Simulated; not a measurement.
# Te2W (model structure): what the settings do to the optical spectrum

Aim: to see which settings the spectrum of Te2W (model structure) depends on, and what each costs. The cell was made here by substitution or stacking, whether or not such a phase is known.

Main program and level: unnamed code; DFT, PBE, plane-wave PAW, default files, scalar-relativistic, independent-particle optical response without local fields.

**1. The starting structure**

The cell holds 3 atoms: 1 W and 2 Te. Its edges and angles: a = 3.577 Å, b = 6.196 Å, c = 31.131 Å, α = 90.0°, β = 90.0°, γ = 30.0°. All Mo replaced by W in a single layer of Te2Mo. Vacuum lies along c. The height across the vacuum is the one that the program set for its solve, not the one typed.

**2. Relaxation**

Spectra hang on bond lengths, so the cell is first brought to its minimum.

This step: DFT, PBE, plane-wave PAW, default files, scalar-relativistic, relaxation.

Contents of input.yaml:

```yaml
crystal:
  lattice:
    - [3.5771094, 0.0, 0.0]
    - [5.36566409, 3.09786761, 0.0]
    - [0.0, 0.0, 19.6051888]
  atoms:
    - { symbol: W, position: [0.0, 0.66666667, 0.5] }
    - { symbol: Te, position: [0.0, 0.0, 0.5934843] }
    - { symbol: Te, position: [0.0, 0.0, 0.4065157] }
  periodic: [true, true, false]
kpoints:
  mp_grid: { grid: [15, 15, 1] }
scf:
  occupations: { method: fermi_dirac, width: 0.05 }
hamiltonian:
  xc: pbe
  pseudopotentials: { kind: paw }
output:
  forces: true
  stress: true
relax:
  f_tol: 0.02
  max_steps: 50
  cell: {}
```

The run is started by

```
$ dft run input.yaml --threads 4 --pin off --max-ram 8192MiB --backend cpu --events-out ev --progress --plain --runs-dir out
```

Numbers of over 12 decimals in the logs are rounded to 6 here.

Log:

```text
[...]
F+E_penalty+E_count = -24344.93374136 eV   max|allowed force component| = 1.552e-3 eV/Å   (the final SCF, on the basis selected at the relaxed cell)
  cell:  # Å, volume = 341.3346 Å³
    - [3.558177, 5.74294562483111e-9, 0.0]
    - [5.337266, 3.081472, 0.0]
    - [0.0, 0.0, 31.131109]
  atoms:
    - { symbol: W, position: [0.0, 0.666667, 0.314881] }
    - { symbol: Te, position: [0.0, -1.8503717214949378e-17, 0.373141] }
    - { symbol: Te, position: [0.0, -1.8503717214949378e-17, 0.256621] }
[key lines of the parts left out:]
SCF converged after 6 iterations
Free energy (F): -24344.933741 eV
Fermi energy:    -4.144393 eV
P = ½ c Tr σ = 0.0029 N/m
```

Run time: 25 s. Hardware: 4 threads of Arm Neoverse V2, shared host; peak memory 0.76 GiB.

With the open boundary the program solves in a cell lengthened to 31.1 Å along the normal; volumes below are of that cell.

The steps of the relaxation:

```
step  energy less that of the first step (eV)  largest force component (eV/Å)  volume (Å³)
   1                                   0.0000                          0.3613       344.98
   2                                   0.0638                          1.1024       342.27
   3                                  -0.0117                          0.0348       341.39
   4                                  -0.0118                          0.0015       341.33
  5*                                  -0.0116                          0.0016       341.33
```

Relaxation steps marked * repeat the geometry before them on a plane-wave basis chosen anew for their cell, so energy and pressure can jump there. Relaxation step 2 was tried and not accepted.

Forces are held to the 12 operations that the run works with; a distortion that breaks them can't arise in this run.

```
cell as run  before  after  change
      a (Å)   3.577  3.558  -0.5 %
      b (Å)   6.196  6.163  -0.5 %
```

The atoms that moved most (Å, along periodic axes as changes of fractional coordinates times the final cell, across vacuum about the mean position):

```
atom     dx     dy      dz  length
 Te2  0.000  0.000  -0.019   0.019
 Te3  0.000  0.000   0.019   0.019
```

Final coordinates:

```xyz
3
Lattice="3.5582 0.0000 0.0000 5.3373 3.0815 0.0000 0.0000 0.0000 31.1311" Properties=species:S:1:pos:R:3
W     3.5582    2.0543    9.8026
Te    0.0000    0.0000   11.6163
Te    0.0000    0.0000    7.9889
```

The relaxation ends with a largest force component of 0.0016 eV/Å.

**3. Spectrum**

With the density converged, the vertical transitions are summed over the zone.

This step: DFT, PBE, plane-wave PAW, default files, scalar-relativistic, independent-particle optical response without local fields.

Contents of input.yaml:

```yaml
crystal:
  lattice:
    - [3.5581771728, 5.7e-09, 0.0]
    - [5.3372657542, 3.0814718314, 0.0]
    - [0.0, 0.0, 18.63]
  atoms:
    - { symbol: W, position: [0.0, 0.6666666667, 0.5] }
    - { symbol: Te, position: [0.0, 0.0, 0.5973538059] }
    - { symbol: Te, position: [0.0, 0.0, 0.4026461941] }
kpoints:
  mp_grid: { grid: [15, 15, 1] }
scf:
  occupations: { method: fixed }
hamiltonian:
  xc: pbe
  pseudopotentials: { kind: paw }
output:
  optics:
    e_range: [0, 10]
    de: 0.05
    sigma: 0.1
    nscf_kmesh: { grid: [27, 27, 1] }
    bands: { spectra_wanted_up_to: 10 }
```

Log:

```text
[...]
Crystal: 3 atoms, lattice volume = 204.267 Å³
Basis set: ecut = 420 eV, 3957 PW (Γ)
Bands: 28, of which v1, the nominal top of the filled ones, is band 23 counted from 1 (22 counted from 0)
[...]
k-points: 27 of 225 (time reversal used)
[...]
SCF 1 converged in 10 iterations: F = -24344.933829 eV  dr2 = 2.46e-12
[...]
SCF converged after 10 iterations
Free energy (F): -24344.933829 eV
[...]
Fermi energy:    1.756861 eV
[...]
(head of the table of spectra)
# eps_inf(xx yy zz) = 7.907227 7.907227 4.337056
# eps_inf_bands = all
# eps_inf_summed_bands(xx yy zz) = 7.840496 7.840496 4.274425
# eps_inf_completed(xx yy zz) = 7.907227 7.907227 4.337056
# k_sum = mesh_cells
# eps2_relative_error = 0.0077
# eps_inf_relative_error = 0.0038
# f_sum_n_eff(xx yy zz) = 23.911758 23.911758 24.313881 of n_electrons = 46.000000
# f_sum_n_eff_momentum_only(xx yy zz) = 17.983018 17.983018 18.270492
# n_bands = 50
# n_bands_set_by = photon_energy
# valid_up_to_ev = 13.323468
# evaluated_top_ev = 90.400000
# all_electron_strengths = true
# band_completion = completed
# lanczos_steps = 9
# wanted_up_to_ev = 10.000000
# change_inside_cells = 0.0003 (estimated)
```

Wall time 52 s (4 threads); peak memory 1.6 GiB.

Numbers from this step:

```
static polarisability along x                         : 10.24 Å
onset (0.5 % absorbance, or the direct gap if higher) : 1.062 eV
strongest absorbance peak                             : 3.697 eV
peak absorbance                                       : 24.05 %
least direct gap on the mesh                          : 1.062 eV
bands summed                                          : 50
spectra valid up to                                   : 13.32 eV
program's estimate of the k-sum error in Im epsilon   : 0.77 %
electrons in the f-sum                                : 23.91
```

Table of absorbance of the free sheet, E ∥ x or y by photon energy; read off at these points:

photon energy (eV), absorbance of the free sheet, E ∥ x or y (%) and a bar:
```
    0.750        0.0 
    1.000        0.7 #
    1.250        3.8 #####
    1.500        3.7 #####
    1.750        5.3 #######
    2.000       16.6 #####################
    2.250       13.7 #################
    2.500       12.1 ###############
    2.750        8.1 ##########
    3.000       17.0 #####################
    3.250       21.9 ###########################
    3.500       22.1 ############################
    3.700       24.0 ##############################
    3.750       23.5 #############################
    4.000       22.4 ############################
    4.250       16.9 #####################
    4.500       14.5 ##################
    4.750       16.9 #####################
    5.000       14.9 ###################
    5.250       21.2 ##########################
    5.350       23.6 #############################
    5.500       19.7 #########################
    5.750       11.3 ##############
    6.000        7.1 #########
    6.250        7.4 #########
    6.500        8.9 ###########
    6.750       10.8 #############
    7.000        9.5 ############
    7.250        8.3 ##########
    7.500        8.7 ###########
    7.750        9.9 ############
    8.000       12.3 ###############
    8.250       16.5 #####################
    8.500       17.1 #####################
    8.550       17.9 ######################
    8.750       15.0 ###################
    9.000       16.3 ####################
    9.250       14.1 ##################
    9.500       12.2 ###############
    9.750       11.8 ###############
   10.000       10.0 ############
```

**4. Spin-orbit coupling**

Does spin-orbit coupling matter here? It needs spinor wave functions, so it costs several times more.

This step: DFT, PBE, plane-wave PAW, default files, with spin-orbit coupling, independent-particle optical response without local fields.

Changes to input.yaml since step 3:

```diff
@@ -15,3 +15,6 @@
   xc: pbe
-  pseudopotentials: { kind: paw }
+  pseudopotentials: { kind: paw_fr }
+magnetization:
+  noncollinear: true
+  spin_orbit: true
 output:
```

Log:

```text
[...]
Crystal: 3 atoms, lattice volume = 204.267 Å³
Basis set: ecut = 420 eV, 3957 PW (Γ)
Bands: 56, of which v1, the nominal top of the filled ones, is band 46 counted from 1 (45 counted from 0)
[...]
k-points: 27 of 225 (time reversal used)
[...]
SCF 1 converged in 13 iterations: F = -24374.956902 eV  dr2 = 1.27e-13
[...]
SCF converged after 13 iterations
Magnetization: |M| = 0.0000 μB,  M = (+0.0000, +0.0000, +0.0000) μB
[...]
Free energy (F): -24374.956902 eV
[...]
Fermi energy:    2.039556 eV
[...]
(head of the table of spectra)
# eps_inf(xx yy zz) = 8.210824 8.210824 4.350522
# eps_inf_bands = all
# eps_inf_summed_bands(xx yy zz) = 8.143820 8.143820 4.287456
# eps_inf_completed(xx yy zz) = 8.210824 8.210824 4.350522
# k_sum = mesh_cells
# eps2_relative_error = 0.0063
# eps_inf_relative_error = 0.0039
# f_sum_n_eff(xx yy zz) = 23.872449 23.872449 24.265727 of n_electrons = 46.000000
# f_sum_n_eff_momentum_only(xx yy zz) = 18.004371 18.004371 18.286044
# n_bands = 100
# n_bands_set_by = photon_energy
# valid_up_to_ev = 13.077084
# evaluated_top_ev = 90.100000
# all_electron_strengths = true
# band_completion = completed
# lanczos_steps = 9
# wanted_up_to_ev = 10.000000
# change_inside_cells = 0.0002 (estimated)
```

Run time: 7.2 min. Hardware: 4 threads; peak memory 4.2 GiB.

This step gave:

- static polarisability along x: 10.69 Å
- onset (0.5 % absorbance, or the direct gap if higher): 0.7523 eV
- strongest absorbance peak: 3.319 eV
- peak absorbance: 23.22 %
- least direct gap on the mesh: 0.7453 eV
- bands summed: 100
- spectra valid up to: 13.08 eV
- program's estimate of the k-sum error in Im epsilon: 0.63 %
- electrons in the f-sum: 23.87

The absorbance of the free sheet has structure finer than the step of the table below, so its rows give means over 0.5 eV, whole bins alone (the curve runs from 0 to 10 eV). Peaks (eV: height): base run 2.00: 16.6, 3.70: 24.0, 5.35: 23.6, 8.55: 17.9; spin-orbit coupling 2.20: 15.9, 3.30: 23.1, 4.00: 21.4, 5.60: 19.6, 8.45: 17.7.

The runs together. The absorbance of the free sheet by photon energy; means over each step:

```
photon energy (eV)  base run (%)  spin-orbit coupling (%)
               0.5             0                   0.0426
               1.0          1.48                     1.75
               1.5          3.87                     6.34
               2.0          13.6                     11.3
               2.5          10.9                     12.3
               3.0          16.1                     17.3
               3.5          22.5                     18.7
               4.0          20.7                     20.2
               4.5          15.5                     16.4
               5.0          16.1                     16.3
               5.5          18.8                     18.0
               6.0          8.21                     9.49
               6.5          8.91                     9.81
               7.0          9.71                     9.38
               7.5          8.80                     9.58
               8.0          13.3                     12.6
               8.5          16.3                     16.6
               9.0          15.6                     14.4
               9.5          12.8                     13.0
```

The static polarisability goes from 10.2 to 10.7 Å, the least direct gap goes from 1.06 to 0.745 eV, the onset goes from 1.06 to 0.752 eV and the strongest peak goes from 3.70 to 3.32 eV, at 8.4 times the base run's time.

**5. Scissors of 0.5 eV**

The gap is opened by hand; the transitions move up and the static response falls.

This step: DFT, PBE, plane-wave PAW, default files, scalar-relativistic, independent-particle optical response without local fields.

Changes to input.yaml since step 4:

```diff
@@ -15,6 +15,3 @@
   xc: pbe
-  pseudopotentials: { kind: paw_fr }
-magnetization:
-  noncollinear: true
-  spin_orbit: true
+  pseudopotentials: { kind: paw }
 output:
@@ -24,2 +21,3 @@
     sigma: 0.1
+    scissors: 0.5
     nscf_kmesh: { grid: [27, 27, 1] }
```

Log:

```text
[...]
Crystal: 3 atoms, lattice volume = 204.267 Å³
Basis set: ecut = 420 eV, 3957 PW (Γ)
Bands: 28, of which v1, the nominal top of the filled ones, is band 23 counted from 1 (22 counted from 0)
[...]
k-points: 27 of 225 (time reversal used)
[...]
SCF 1 converged in 10 iterations: F = -24344.933829 eV  dr2 = 2.46e-12
[...]
SCF converged after 10 iterations
Free energy (F): -24344.933829 eV
[...]
Fermi energy:    1.756861 eV
[...]
(head of the table of spectra)
# eps_inf(xx yy zz) = 6.847293 6.847293 4.052164
# eps_inf_bands = all
# eps_inf_summed_bands(xx yy zz) = 6.776248 6.776248 3.986152
# eps_inf_completed(xx yy zz) = 6.847293 6.847293 4.052164
# k_sum = mesh_cells
# eps2_relative_error = 0.0076
# eps_inf_relative_error = 0.0039
# f_sum_n_eff(xx yy zz) = 23.532522 23.532522 23.947977 of n_electrons = 46.000000
# f_sum_n_eff_momentum_only(xx yy zz) = 17.791908 17.791908 18.086714
# n_bands = 48
# n_bands_set_by = photon_energy
# valid_up_to_ev = 13.055724
# evaluated_top_ev = 90.450000
# all_electron_strengths = true
# band_completion = completed
# lanczos_steps = 9
# wanted_up_to_ev = 10.000000
# change_inside_cells = 0.0003 (estimated)
```

Elapsed: 53 s, on 4 threads; peak memory 1.6 GiB; 3.4 min of CPU time.

Numbers from this step:

| Item | Value |
| --- | --- |
| static polarisability along x | 8.669 Å |
| onset (0.5 % absorbance, or the direct gap if higher) | 1.562 eV |
| strongest absorbance peak | 4.196 eV |
| peak absorbance | 26.29 % |
| least direct gap on the mesh | 1.562 eV |
| bands summed | 48 |
| spectra valid up to | 13.06 eV |
| program's estimate of the k-sum error in Im epsilon | 0.76 % |
| electrons in the f-sum | 23.53 |

The absorbance of the free sheet has structure finer than the step of the table below, so its rows give means over 0.25 eV, whole bins alone (the curve runs from 0 to 10 eV). Peaks (eV: height): base run 2.000: 16.6, 3.700: 24.0, 5.350: 23.6, 8.550: 17.9; scissors of 0.5 eV 2.500: 19.8, 4.200: 26.3, 5.850: 25.1, 9.050: 18.7.

The runs together. Absorbance of the free sheet against photon energy; means over each step:

```
photon energy (eV)  base run (%)  scissors of 0.5 eV (%)
              0.50             0                       0
              0.75       0.00271                       0
              1.00          1.14                       0
              1.25          3.70                 0.00424
              1.50          3.71                    1.66
              1.75          6.52                    5.09
              2.00          15.5                    4.88
              2.25          14.0                    8.14
              2.50          11.4                    18.5
              2.75          8.30                    16.6
              3.00          16.6                    13.4
              3.25          21.9                    9.64
              3.50          22.2                    18.8
              3.75          22.9                    24.4
              4.00          21.4                    24.5
              4.25          17.1                    25.1
              4.50          14.8                    23.3
              4.75          16.0                    18.7
              5.00          15.1                    16.2
              5.25          20.5                    17.4
              5.50          19.5                    16.3
              5.75          12.0                    21.9
              6.00          7.57                    20.8
              6.25          7.16                    12.9
              6.50          8.86                    8.14
              6.75          10.7                    7.68
              7.00          9.67                    9.47
              7.25          8.56                    11.4
              7.50          8.76                    10.3
              7.75          10.2                    9.09
              8.00          13.0                    9.29
              8.25          15.8                    10.8
              8.50          16.7                    13.6
              8.75          15.6                    16.6
              9.00          16.1                    17.5
              9.25          14.3                    16.3
              9.50          12.5                    16.9
              9.75          11.7                    15.0
```

The static polarisability goes from 10.2 to 8.67 Å, the least direct gap goes from 1.06 to 1.56 eV, the onset goes from 1.06 to 1.56 eV and the strongest peak goes from 3.70 to 4.20 eV, at about the same cost.

**6. Runs side by side**

Times are for 4 threads of Arm Neoverse V2, shared host. The series side by side:

```
no.                  run  least direct gap on the mesh (eV)  onset (0.5 % absorbance, or the direct gap if higher) (eV)  static polarisability along x (Å)  strongest absorbance peak (eV)     time  memory (GiB)
  1             spectrum                              1.062                                                       1.062                              10.24                           3.697     52 s           1.6
  2  spin-orbit coupling                             0.7453                                                      0.7523                              10.69                           3.319  7.2 min           4.2
  3   scissors of 0.5 eV                              1.562                                                       1.562                              8.669                           4.196     53 s           1.6
```

**7. Results**

```yaml
static_polarisability_along_x: 10.2 Å
onset_0p5_absorbance_or_the_direct_gap_if_higher: 1.06 eV
strongest_absorbance_peak: 3.70 eV
peak_absorbance: 24.0 %
```

The static polarisability moves most in “scissors of 0.5 eV” (-15 %) and “spin-orbit coupling” (+4 %). Lines 0.1 eV wide carry a tail of absorption under the direct gap, past the threshold already at 0.98 eV. Across the runs of step 6 the least direct gap on the mesh runs from 0.745 eV (spin-orbit coupling) to 1.56 eV (scissors of 0.5 eV), while the wall time spans a factor of 8.4. Excitons and phonon-assisted transitions are missing, and so are local fields; PBE gaps are as a rule too small, which pulls the onset down and the polarisability up. In the base run ε includes the program's bounded estimate of what the bands above those summed add. Spin-orbit coupling is left out of the base run although heavy atoms are present. In the base run the cell is 18.6 Å high, and the in-plane polarisability is (ε − 1) times that height over 4π; a run in another cell uses its own height. Besides steps told in other documents, this task had 1 step that the program refused or didn't finish; those not told in a step above aren't shown.

[Logs are printed without paths, hosts, clocks, repeated set-up lines and the standing remarks that a program may print on its own settings, such as how far it seeks lower states.]

[Hosts, paths, dates, database ids (printed as entryN), source tags and the programs' standing remarks are cut or masked in the printed files.]
